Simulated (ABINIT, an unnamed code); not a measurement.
# BaZnBO3F (P-6): G0W0 with ABINIT, start to end, part 2 of 3

Aim: the G0W0 gap of BaZnBO3F (P-6) on LDA, step by step.

ABINIT 10.8.3; LDA and many-body steps on it, plane waves. Known limits of the many-body steps: not at the basis limit; d shell near the gap, gap tends to lie low; no spin-orbit coupling; coarse k mesh.

So far. Step 2 (Ground state): The gap is indirect, with the least direct gap 0.60 eV higher.

**3. Bands along the symmetry lines**

Level of this step: DFT, LDA, plane waves, norm-conserving pseudopotentials (ABINIT).

The cheap functional maps the bands first; the places of the edges decide which points the dearer methods must see.

Contents of run.abi:

```
acell 3*1.0 Angstrom
rprim 
  5.065789999979 0.000000000005 0.000000000000
  -2.532894999994 4.387102830216 0.000000000000
  0.000000000000 0.000000000000 4.279990000000
ntypat 5
znucl 56 30 5 8 9
natom 7
typat 1 2 3 4 4 4 5
xred 
  0.000000000000 0.000000000000 0.000000000000
  0.333333333333 0.666666666667 0.500000000000
  0.666666666667 0.333333333333 0.500000000000
  0.386200000000 0.313000000000 0.500000000000
  0.926800000000 0.613800000000 0.500000000000
  0.687000000000 0.073200000000 0.500000000000
  0.333333333333 0.666666666667 0.000000000000
pp_dirpath "pseudos"
pseudos "Ba.upf, Zn.upf, B.upf, O.upf, F.upf"
ecut 36
iscf -2
irdden 1
kptopt 0
nkpt 39
kpt 
  0.00000000 0.00000000 0.00000000
  0.12500000 0.00000000 0.00000000
  0.25000000 0.00000000 0.00000000
  0.37500000 0.00000000 0.00000000
  0.50000000 0.00000000 0.00000000
  0.45833333 0.08333333 0.00000000
  0.41666666 0.16666666 0.00000000
  0.37500000 0.25000000 0.00000000
  0.33333333 0.33333333 0.00000000
  0.25000000 0.25000000 0.00000000
  0.16666666 0.16666666 0.00000000
  0.08333333 0.08333333 0.00000000
  0.00000000 0.00000000 0.00000000
  0.00000000 0.00000000 0.12500000
  0.00000000 0.00000000 0.25000000
  0.00000000 0.00000000 0.37500000
  0.00000000 0.00000000 0.50000000
  0.12500000 0.00000000 0.50000000
  0.25000000 0.00000000 0.50000000
  0.37500000 0.00000000 0.50000000
  0.50000000 0.00000000 0.50000000
  0.45833333 0.08333333 0.50000000
  0.41666666 0.16666666 0.50000000
  0.37500000 0.25000000 0.50000000
  0.33333333 0.33333333 0.50000000
  0.25000000 0.25000000 0.50000000
  0.16666666 0.16666666 0.50000000
  0.08333333 0.08333333 0.50000000
  0.00000000 0.00000000 0.50000000
  0.50000000 0.00000000 0.50000000
  0.50000000 0.00000000 0.37500000
  0.50000000 0.00000000 0.25000000
  0.50000000 0.00000000 0.12500000
  0.50000000 -0.00000000 0.00000000
  0.33333333 0.33333333 0.50000000
  0.33333333 0.33333333 0.37500000
  0.33333333 0.33333333 0.25000000
  0.33333333 0.33333333 0.12500000
  0.33333333 0.33333333 0.00000000
istwfk *1
nband 36
nbdbuf 2
tolwfr 1e-08
nstep 40
prtwf 0
prtvol 0
indata_prefix "in"
outdata_prefix "out"
tmpdata_prefix "tmp"
```

On the command line:

```
> OMP_NUM_THREADS=1 mpirun -n 4 abinit run.abi > log
```

Numbers of over 12 decimals in the logs are rounded to 6 here.

The log of the run:

```text
.Version 10.8.3 of ABINIT. v10.8.2 released Aug 2026.

 Symmetries : space group P-6 (#174); Bravais hP (primitive hexag.)
[... echo of the input left out ...]
== DATASET  1 ==================================================================
-   mpi_nproc: 4, omp_nthreads: 1 (-1 if OMP is not activated)

--- !DatasetInfo
iteration_state: {dtset: 1, }
dimensions: {natom: 7, nkpt: 39, mband: 36, nsppol: 1, nspinor: 1, nspden: 1, mpw: 6682, }
cutoff_energies: {ecut:  36.0, pawecutdg:  -1.0, }
electrons: {nelect:   5.80000000E+01, charge:   0.00000000E+00, occopt:   1.00000000E+00, tsmear:   1.00000000E-02, }

 Real(R)+Recip(G) space primitive vectors, cartesian coordinates (Bohr,Bohr^-1):
 R(1)=  9.5729557  0.0000000  0.0000000  G(1)=  0.1044609  0.0603106  0.0000000
 R(2)= -4.7864779  8.2904228  0.0000000  G(2)=  0.0000000  0.1206211  0.0000000
 R(3)=  0.0000000  0.0000000  8.0880089  G(3)=  0.0000000  0.0000000  0.1236398
 Unit cell volume ucvol=  6.4189553E+02 bohr^3
 Angles (23,13,12)=  9.00000000E+01  9.00000000E+01  1.20000000E+02 degrees

 getcut: wavevector=  0.0000  0.0000  0.0000  ngfft=  54  54  45
         ecut(hartree)=     36.000   => boxcut(ratio)=   2.01416

--- Pseudopotential description ------------------------------------------------
- Ba Generated using ONCVPSP code by D. R. Hamann
- 56.00000  10.00000  180309                  znucl, zion, pspdat
12 -1012 2 -1 1912                            pspcod,pspxc,lmax,lloc,mmax
     nproj     2     2     2
  pspatm : epsatm=   25.95172157
         --- l  ekb(1:nproj) -->
             0    6.668455    0.685657
             1    5.046948    0.410312
             2    2.551809    0.419281
 pspatm: atomic psp has been read  and splines computed

- Zn Generated using ONCVPSP code by D. R. Hamann
- 30.00000  20.00000  180309                  znucl, zion, pspdat
12 -1012 2 -1 1296                            pspcod,pspxc,lmax,lloc,mmax
     nproj     2     2     2
  pspatm : epsatm=   26.73031766
         --- l  ekb(1:nproj) -->
[...]
pspatm: atomic psp has been read  and splines computed

- B Generated using ONCVPSP code by D. R. Hamann
-  5.00000   3.00000  180309                  znucl, zion, pspdat
12 -1012 1 -1 1498                            pspcod,pspxc,lmax,lloc,mmax
     nproj     2     2     0
  pspatm : epsatm=    3.19369156
         --- l  ekb(1:nproj) -->
[...]
pspatm: atomic psp has been read  and splines computed

- O Generated using ONCVPSP code by D. R. Hamann
-  8.00000   6.00000  201201                  znucl, zion, pspdat
12 -1012 2 -1 926                             pspcod,pspxc,lmax,lloc,mmax
     nproj     2     2     1
  pspatm : epsatm=    6.27558587
         --- l  ekb(1:nproj) -->
[...]
2   -1.033686
 pspatm: atomic psp has been read  and splines computed

- F Generated using ONCVPSP code by D. R. Hamann
[...]
Non-SCF case, kpt   38 (  0.33333  0.33333  0.12500), residuals and eigenvalues=
[...]
Non-SCF case, kpt   39 (  0.33333  0.33333  0.00000), residuals and eigenvalues=
[...]
4.2502E-02  5.3543E-02  6.7256E-02  8.9840E-02  1.1576E-01  2.9663E-01
  3.4301E-01  3.6963E-01  3.7540E-01  4.0937E-01  4.1666E-01  4.2332E-01

--- !ResultsGS
iteration_state: {dtset: 1, }
comment   : Summary of ground state results
lattice_vectors:
- [  9.5729557,   0.0000000,   0.0000000, ]
- [ -4.7864779,   8.2904228,   0.0000000, ]
- [  0.0000000,   0.0000000,   8.0880089, ]
lattice_lengths: [   9.57296,    9.57296,    8.08801, ]
lattice_angles: [ 90.000,  90.000, 120.000, ] # degrees, (23, 13, 12)
lattice_volume:   6.4189553E+02
convergence: {deltae:  0.000E+00, res2:  0.000E+00, residm:  9.977E-09, diffor:  0.000E+00, }
etotal    :  -3.14497735E+02
entropy   :   0.00000000E+00
fermie    :   1.15760565E-01
cartesian_stress_tensor: null
pressure_GPa: null
xred      :
- [  0.0000E+00,   0.0000E+00,   0.0000E+00, Ba]
- [  3.3333E-01,   6.6667E-01,   5.0000E-01, Zn]
- [  6.6667E-01,   3.3333E-01,   5.0000E-01,  B]
- [  3.8620E-01,   3.1300E-01,   5.0000E-01,  O]
- [  9.2680E-01,   6.1380E-01,   5.0000E-01,  O]
- [  6.8700E-01,   7.3200E-02,   5.0000E-01,  O]
- [  3.3333E-01,   6.6667E-01,   0.0000E+00,  F]
cartesian_forces: null
force_length_stats: {min: null, max: null, mean: null, }

 Integrated electronic density in atomic spheres:
 ------------------------------------------------
 Atom  Sphere_radius  Integrated_density
[...]
================================================================================

 ----iterations are completed or convergence reached----

 Mean square residual over all n,k,spin=   58.010E-10; max=  99.772E-10
 reduced coordinates (array xred) for    7 atoms
[...]
0.687000000000      0.073200000000      0.500000000000
       0.333333333333      0.666666666667      0.000000000000

 cartesian coordinates (angstrom) at end:
[...]
length scales=  1.889726125908  1.889726125908  1.889726125908 bohr
              =  1.000000000000  1.000000000000  1.000000000000 angstroms
 prteigrs : about to open file out_EIG
 Eigenvalues (hartree) for nkpt=  39  k points:
 kpt#   1, nband= 36, wtk=  1.00000, kpt=  0.0000  0.0000  0.0000 (reduced coord)
[...]
kpt#   2, nband= 36, wtk=  1.00000, kpt=  0.1250  0.0000  0.0000 (reduced coord)
[...]
kpt#   3, nband= 36, wtk=  1.00000, kpt=  0.2500  0.0000  0.0000 (reduced coord)
[...]
kpt#  38, nband= 36, wtk=  1.00000, kpt=  0.3333  0.3333  0.1250 (reduced coord)
[...]
0.38040    0.40093    0.42215    0.42723
 kpt#  39, nband= 36, wtk=  1.00000, kpt=  0.3333  0.3333  0.0000 (reduced coord)
[...]
-0.04227   -0.04179   -0.01907   -0.01366   -0.01326   -0.00130    0.00235    0.00885
   0.04250    0.05354    0.06726    0.08984    0.11576    0.29663    0.34301    0.36963
   0.37540    0.40937    0.41666    0.42332

== END DATASET(S) ==============================================================
================================================================================

 -outvars: echo values of variables after computation  --------
            nband          36
             nkpt          39
          spgroup         174
 [... the other variables as echoed above ...]

 Calculation completed.
```

Numbers from this step:

```
gap                        : 3.590 eV
k of the valence top       : 0.3333, 0.3333, 0
k of the conduction bottom : 0, 0, 0
least direct gap           : 4.188 eV
```

The gap is 3.590 eV, as in the run before at this level.

Electronic bands along the path, in eV, zero at the top of the highest filled band:

| point | band 26 | band 27 | band 28 | band 29 | band 30 | band 31 | band 32 | band 33 |
| --- | --- | --- | --- | --- | --- | --- | --- | --- |
| Γ | -1.26 | -1.26 | -0.60 | -0.60 | 3.59 | 6.00 | 6.82 | 6.82 |
| halfway | -1.28 | -1.12 | -1.01 | -0.55 | 4.38 | 6.06 | 6.67 | 7.10 |
| M | -1.47 | -1.30 | -0.79 | -0.15 | 4.95 | 6.03 | 6.87 | 7.24 |
| halfway | -1.56 | -1.31 | -0.75 | -0.08 | 4.94 | 6.08 | 6.89 | 7.16 |
| K | -1.69 | -1.32 | -0.71 | 0.00 | 4.92 | 6.18 | 6.91 | 7.07 |
| halfway | -1.29 | -1.19 | -0.94 | -0.47 | 4.56 | 5.97 | 6.75 | 7.05 |
| Γ | -1.26 | -1.26 | -0.60 | -0.60 | 3.59 | 6.00 | 6.82 | 6.82 |
| halfway | -1.06 | -0.79 | -0.65 | -0.65 | 4.49 | 5.99 | 6.97 | 6.97 |
| A | -0.85 | -0.74 | -0.74 | -0.11 | 5.37 | 6.58 | 7.09 | 7.30 |
| halfway | -1.09 | -0.92 | -0.87 | -0.14 | 5.64 | 6.41 | 6.47 | 7.40 |
| L | -1.38 | -1.02 | -0.89 | -0.16 | 5.58 | 6.35 | 6.59 | 7.30 |
| halfway | -1.34 | -1.05 | -0.86 | -0.17 | 5.61 | 6.31 | 6.51 | 7.14 |
| H | -1.28 | -1.10 | -0.81 | -0.18 | 5.63 | 6.26 | 6.45 | 7.03 |
| halfway | -1.18 | -0.94 | -0.89 | -0.14 | 5.68 | 6.38 | 6.42 | 7.42 |
| A | -0.85 | -0.74 | -0.74 | -0.11 | 5.37 | 6.58 | 7.09 | 7.30 |
| jump to L | -1.38 | -1.02 | -0.89 | -0.16 | 5.58 | 6.35 | 6.59 | 7.30 |
| halfway | -1.57 | -0.99 | -0.93 | -0.15 | 5.11 | 6.10 | 7.10 | 7.48 |
| M | -1.47 | -1.30 | -0.79 | -0.15 | 4.95 | 6.03 | 6.87 | 7.24 |
| jump to H | -1.28 | -1.10 | -0.81 | -0.18 | 5.63 | 6.26 | 6.45 | 7.03 |
| halfway | -1.73 | -0.99 | -0.85 | -0.09 | 5.04 | 6.20 | 7.05 | 7.49 |
| K | -1.69 | -1.32 | -0.71 | 0.00 | 4.92 | 6.18 | 6.91 | 7.07 |

**4. Empty states on the mesh, 3×3×2 mesh, 201 bands**

The sums over transitions need many empty states on a uniform mesh; this step solves for them.

Contents of run.abi:

```
acell 3*1.0 Angstrom
rprim 
  5.065789999979 0.000000000005 0.000000000000
  -2.532894999994 4.387102830216 0.000000000000
  0.000000000000 0.000000000000 4.279990000000
ntypat 5
znucl 56 30 5 8 9
natom 7
typat 1 2 3 4 4 4 5
xred 
  0.000000000000 0.000000000000 0.000000000000
  0.333333333333 0.666666666667 0.500000000000
  0.666666666667 0.333333333333 0.500000000000
  0.386200000000 0.313000000000 0.500000000000
  0.926800000000 0.613800000000 0.500000000000
  0.687000000000 0.073200000000 0.500000000000
  0.333333333333 0.666666666667 0.000000000000
pp_dirpath "pseudos"
pseudos "Ba.upf, Zn.upf, B.upf, O.upf, F.upf"
ecut 36
ngkpt 3 3 2
nshiftk 1
shiftk 0 0 0
kptopt 1
chksymbreak 0
iscf -2
irdden 1
istwfk *1
nband 201
nbdbuf 18
tolwfr 1e-09
nstep 60
prtvol 0
indata_prefix "in"
outdata_prefix "out"
tmpdata_prefix "tmp"
```

The log of the run:

```text
.Version 10.8.3 of ABINIT. v10.8.2 released Aug 2026.

 Symmetries : space group P-6 (#174); Bravais hP (primitive hexag.)
[... echo of the input left out ...]
== DATASET  1 ==================================================================
-   mpi_nproc: 4, omp_nthreads: 1 (-1 if OMP is not activated)

--- !DatasetInfo
iteration_state: {dtset: 1, }
dimensions: {natom: 7, nkpt: 6, mband: 201, nsppol: 1, nspinor: 1, nspden: 1, mpw: 6682, }
cutoff_energies: {ecut:  36.0, pawecutdg:  -1.0, }
electrons: {nelect:   5.80000000E+01, charge:   0.00000000E+00, occopt:   1.00000000E+00, tsmear:   1.00000000E-02, }

 Real(R)+Recip(G) space primitive vectors, cartesian coordinates (Bohr,Bohr^-1):
 R(1)=  9.5729557  0.0000000  0.0000000  G(1)=  0.1044609  0.0603106  0.0000000
 R(2)= -4.7864779  8.2904228  0.0000000  G(2)=  0.0000000  0.1206211  0.0000000
 R(3)=  0.0000000  0.0000000  8.0880089  G(3)=  0.0000000  0.0000000  0.1236398
 Unit cell volume ucvol=  6.4189553E+02 bohr^3
 Angles (23,13,12)=  9.00000000E+01  9.00000000E+01  1.20000000E+02 degrees

 getcut: wavevector=  0.0000  0.0000  0.0000  ngfft=  54  54  45
         ecut(hartree)=     36.000   => boxcut(ratio)=   2.01416

--- Pseudopotential description ------------------------------------------------
- Ba Generated using ONCVPSP code by D. R. Hamann
- 56.00000  10.00000  180309                  znucl, zion, pspdat
12 -1012 2 -1 1912                            pspcod,pspxc,lmax,lloc,mmax
     nproj     2     2     2
  pspatm : epsatm=   25.95172157
         --- l  ekb(1:nproj) -->
             0    6.668455    0.685657
             1    5.046948    0.410312
             2    2.551809    0.419281
 pspatm: atomic psp has been read  and splines computed

- Zn Generated using ONCVPSP code by D. R. Hamann
- 30.00000  20.00000  180309                  znucl, zion, pspdat
12 -1012 2 -1 1296                            pspcod,pspxc,lmax,lloc,mmax
     nproj     2     2     2
  pspatm : epsatm=   26.73031766
         --- l  ekb(1:nproj) -->
[...]
pspatm: atomic psp has been read  and splines computed

- B Generated using ONCVPSP code by D. R. Hamann
-  5.00000   3.00000  180309                  znucl, zion, pspdat
12 -1012 1 -1 1498                            pspcod,pspxc,lmax,lloc,mmax
     nproj     2     2     0
  pspatm : epsatm=    3.19369156
         --- l  ekb(1:nproj) -->
[...]
pspatm: atomic psp has been read  and splines computed

- O Generated using ONCVPSP code by D. R. Hamann
-  8.00000   6.00000  201201                  znucl, zion, pspdat
12 -1012 2 -1 926                             pspcod,pspxc,lmax,lloc,mmax
     nproj     2     2     1
  pspatm : epsatm=    6.27558587
         --- l  ekb(1:nproj) -->
[...]
2   -1.033686
 pspatm: atomic psp has been read  and splines computed

- F Generated using ONCVPSP code by D. R. Hamann
[...]
1.02E-10  9.85E-11  4.99E-10  6.30E-10  2.13E-10  3.91E-10  9.80E-10  4.27E-10
[...]
7.51E-04
 -4.3764E+00 -2.7094E+00 -2.7090E+00 -2.7090E+00 -8.0892E-01 -6.6316E-01
 -5.5770E-01 -5.0234E-01 -5.0234E-01 -2.6372E-01 -2.6372E-01 -2.5886E-01
 -1.1864E-01 -7.6719E-02 -7.6719E-02 -4.5189E-02 -4.3380E-02 -4.3380E-02
[...]
2.8827E+00  2.8956E+00  2.8956E+00  2.9106E+00  2.9202E+00  2.9202E+00
  2.9268E+00  2.9268E+00  2.9833E+00  2.9833E+00  2.9998E+00  3.0226E+00
[...]
prteigrs : prtvol=0 or 1, do not print more k-points.

--- !ResultsGS
iteration_state: {dtset: 1, }
comment   : Summary of ground state results
lattice_vectors:
- [  9.5729557,   0.0000000,   0.0000000, ]
- [ -4.7864779,   8.2904228,   0.0000000, ]
- [  0.0000000,   0.0000000,   8.0880089, ]
lattice_lengths: [   9.57296,    9.57296,    8.08801, ]
lattice_angles: [ 90.000,  90.000, 120.000, ] # degrees, (23, 13, 12)
lattice_volume:   6.4189553E+02
convergence: {deltae:  0.000E+00, res2:  0.000E+00, residm:  9.978E-10, diffor:  0.000E+00, }
etotal    :  -3.14497735E+02
entropy   :   0.00000000E+00
fermie    :   1.15760565E-01
cartesian_stress_tensor: null
pressure_GPa: null
xred      :
- [  0.0000E+00,   0.0000E+00,   0.0000E+00, Ba]
- [  3.3333E-01,   6.6667E-01,   5.0000E-01, Zn]
- [  6.6667E-01,   3.3333E-01,   5.0000E-01,  B]
- [  3.8620E-01,   3.1300E-01,   5.0000E-01,  O]
- [  9.2680E-01,   6.1380E-01,   5.0000E-01,  O]
- [  6.8700E-01,   7.3200E-02,   5.0000E-01,  O]
- [  3.3333E-01,   6.6667E-01,   0.0000E+00,  F]
cartesian_forces: null
force_length_stats: {min: null, max: null, mean: null, }

 Integrated electronic density in atomic spheres:
 ------------------------------------------------
 Atom  Sphere_radius  Integrated_density
[...]
================================================================================

 ----iterations are completed or convergence reached----

 Mean square residual over all n,k,spin=   49.173E-11; max=  99.782E-11
 reduced coordinates (array xred) for    7 atoms
[...]
0.687000000000      0.073200000000      0.500000000000
       0.333333333333      0.666666666667      0.000000000000

 cartesian coordinates (angstrom) at end:
    1      0.000000     0.000000     0.000000
    2     -3e-12     2.924735     2.139995
    3      2.532895     1.462368     2.139995
    4      1.163612     1.373163     2.139995
    5      3.140283     2.692804     2.139995
    6      3.294790     0.321136     2.139995
    7     -3e-12     2.924735     0.000000
 length scales=  1.889726125908  1.889726125908  1.889726125908 bohr
              =  1.000000000000  1.000000000000  1.000000000000 angstroms
 prteigrs : about to open file out_EIG
 Eigenvalues (hartree) for nkpt=   6  k points:
 kpt#   1, nband=201, wtk=  0.05556, kpt=  0.0000  0.0000  0.0000 (reduced coord)
[...]
2.87075    2.88273    2.88273    2.89557    2.89557    2.91056    2.92021    2.92021
   2.92681    2.92681    2.98329    2.98331    2.99979    3.02264    3.02441    3.03170
   3.04218
 prteigrs : prtvol=0 or 1, do not print more k-points.

== END DATASET(S) ==============================================================
================================================================================

 -outvars: echo values of variables after computation  --------
            nband         201
             nkpt           6
          spgroup         174
 [... the other variables as echoed above ...]

 Calculation completed.
```

This step gave:

```yaml
gap: 3.590 eV
k_of_the_valence_top: 0.3333, 0.3333, 0
k_of_the_conduction_bottom: 0, 0, 0
least_direct_gap: 4.188 eV
k_points_computed: 6
lowest_point_of_the_top_converged_band_above_the_valence_top: 72.0715 eV
```

On this mesh the gap is 3.590 eV.

**5. Screening, 3×3×2 mesh, 183 bands, screening to 176.9 eV**

The RPA dielectric matrix is built and inverted for each q.

This step: RPA screening on LDA, plane waves, norm-conserving pseudopotentials.

run.abi: that of step 4 with these lines changed.

```diff
@@ -25,10 +25,11 @@
 chksymbreak 0
-iscf -2
-irdden 1
 istwfk *1
-nband 201
-nbdbuf 18
-tolwfr 1e-09
-nstep 60
-prtvol 0
+occopt 1
+irdwfk 1
+optdriver 3
+nband 183
+ecuteps 6.5
+inclvkb 2
+awtr 1
+symchi 1
 indata_prefix "in"
```

The log of the run:

```text
.Version 10.8.3 of ABINIT. v10.8.2 released Aug 2026.

 Symmetries : space group P-6 (#174); Bravais hP (primitive hexag.)
[... echo of the input left out ...]
== DATASET  1 ==================================================================
-   mpi_nproc: 4, omp_nthreads: 1 (-1 if OMP is not activated)

--- !DatasetInfo
iteration_state: {dtset: 1, }
dimensions: {natom: 7, nkpt: 6, mband: 183, nsppol: 1, nspinor: 1, nspden: 1, mpw: 6682, }
cutoff_energies: {ecut:  36.0, pawecutdg:  -1.0, }
electrons: {nelect:   5.80000000E+01, charge:   0.00000000E+00, occopt:   1.00000000E+00, tsmear:   1.00000000E-02, }

 SCREENING: Calculation of the susceptibility and dielectric matrices

 Based on a program developped by R.W. Godby, V. Olevano, G. Onida, and L. Reining.
 Incorporated in ABINIT by V. Olevano, G.-M. Rignanese, and M. Torrent.
.Using double precision arithmetic ; gwpc =  8

[... cell and pseudopotentials left out ...]
--------------------------------------------------------------------------------

 ==== K-mesh for the wavefunctions ====
 Number of points in the irreducible wedge :     6
[... list of points left out ...]
 Together with  6 symmetry operations and time-reversal symmetry
 yields    18 points in the full Brillouin Zone.

 ==== Q-mesh for the screening function ====
 Number of points in the irreducible wedge :     6
[... list of points left out ...]
 Together with  6 symmetry operations and time-reversal symmetry
 yields    18 points in the full Brillouin Zone.

 setmesh: FFT mesh size selected  =    32x   32x   32
          total number of points  =        32768

 vcoul_init : cutoff-mode = AUXILIARY_FUNCTION
 q-points for optical limit:   1
     1)      0.000010    0.000020    0.000030

- screening: taking advantage of time-reversal symmetry
- Maximum band index for partially occupied states nbvw = 29
- Remaining bands to be divided among processors   nbcw = 154
- Number of bands treated by each node ~38

 Number of electrons calculated from density =   58.0000; Expected =   58.0000
 average of density, n =  0.090357
 r_s =    1.3824
 omega_plasma =   28.9960 [eV]

 calculating chi0 at frequencies [eV] :
  1    0.000000E+00    0.000000E+00
  2    0.000000E+00    2.899596E+01

--------------------------------------------------------------------------------
  q-point number  1        q = ( 0.000000, 0.000000, 0.000000) [r.l.u.]
--------------------------------------------------------------------------------
[... chi0 elements left out ...]
 For q-point:  0.000010 0.000020 0.000030
  dielectric constant =   2.9172
  dielectric constant without local fields =   3.2292

  Average fulfillment of the sum rule on Im[epsilon] for q-point    1 :     55.06  [%]
[... wings left out ...]
  q-point number  2        q = ( 0.333333, 0.000000, 0.000000) [r.l.u.]
--------------------------------------------------------------------------------
[... chi0 elements left out ...]
  Average fulfillment of the sum rule on Im[epsilon] for q-point    2 :     61.67  [%]

 [... 4 further q-points ...]
```

Numbers from this step:

```yaml
eps_infinity_with_local_fields_on_this_mesh_along_the_program_s_q_direction: 2.917
the_same_without_local_fields: 3.229
plasma_frequency: 29.00 eV
plane_waves_in_the_screening_matrix: 525
```

Local fields lower ε∞ by 10 %. On a Γ-centred mesh this coarse the value itself is usually too large, while a short band sum pulls it down.

[end of part 2 of 3]

[Paths, hosts, dates, memory and timing lines, banners, echoed tables and standing remarks are left out of the program output.]

[Logs are printed without paths, hosts, clocks, repeated set-up lines and the standing remarks that a program may print on its own settings, such as how far it seeks lower states.]

[Runs of the session that timed out or met a known fault of the program may be left out.]

[Hosts, paths, dates, database ids (printed as entryN), source tags and the programs' standing remarks are cut or masked in the printed files.]

[G0W0 gaps are taken among the corrected bands and points alone; a level outside them can change the order at an edge.]

[Where the unnamed code stands beside ABINIT at settings called matched, ABINIT's density can come from a denser mesh and the files from another edition; pairs whose starting gaps differed by over 0.03 eV were left out, so agreement reads better than it is.]
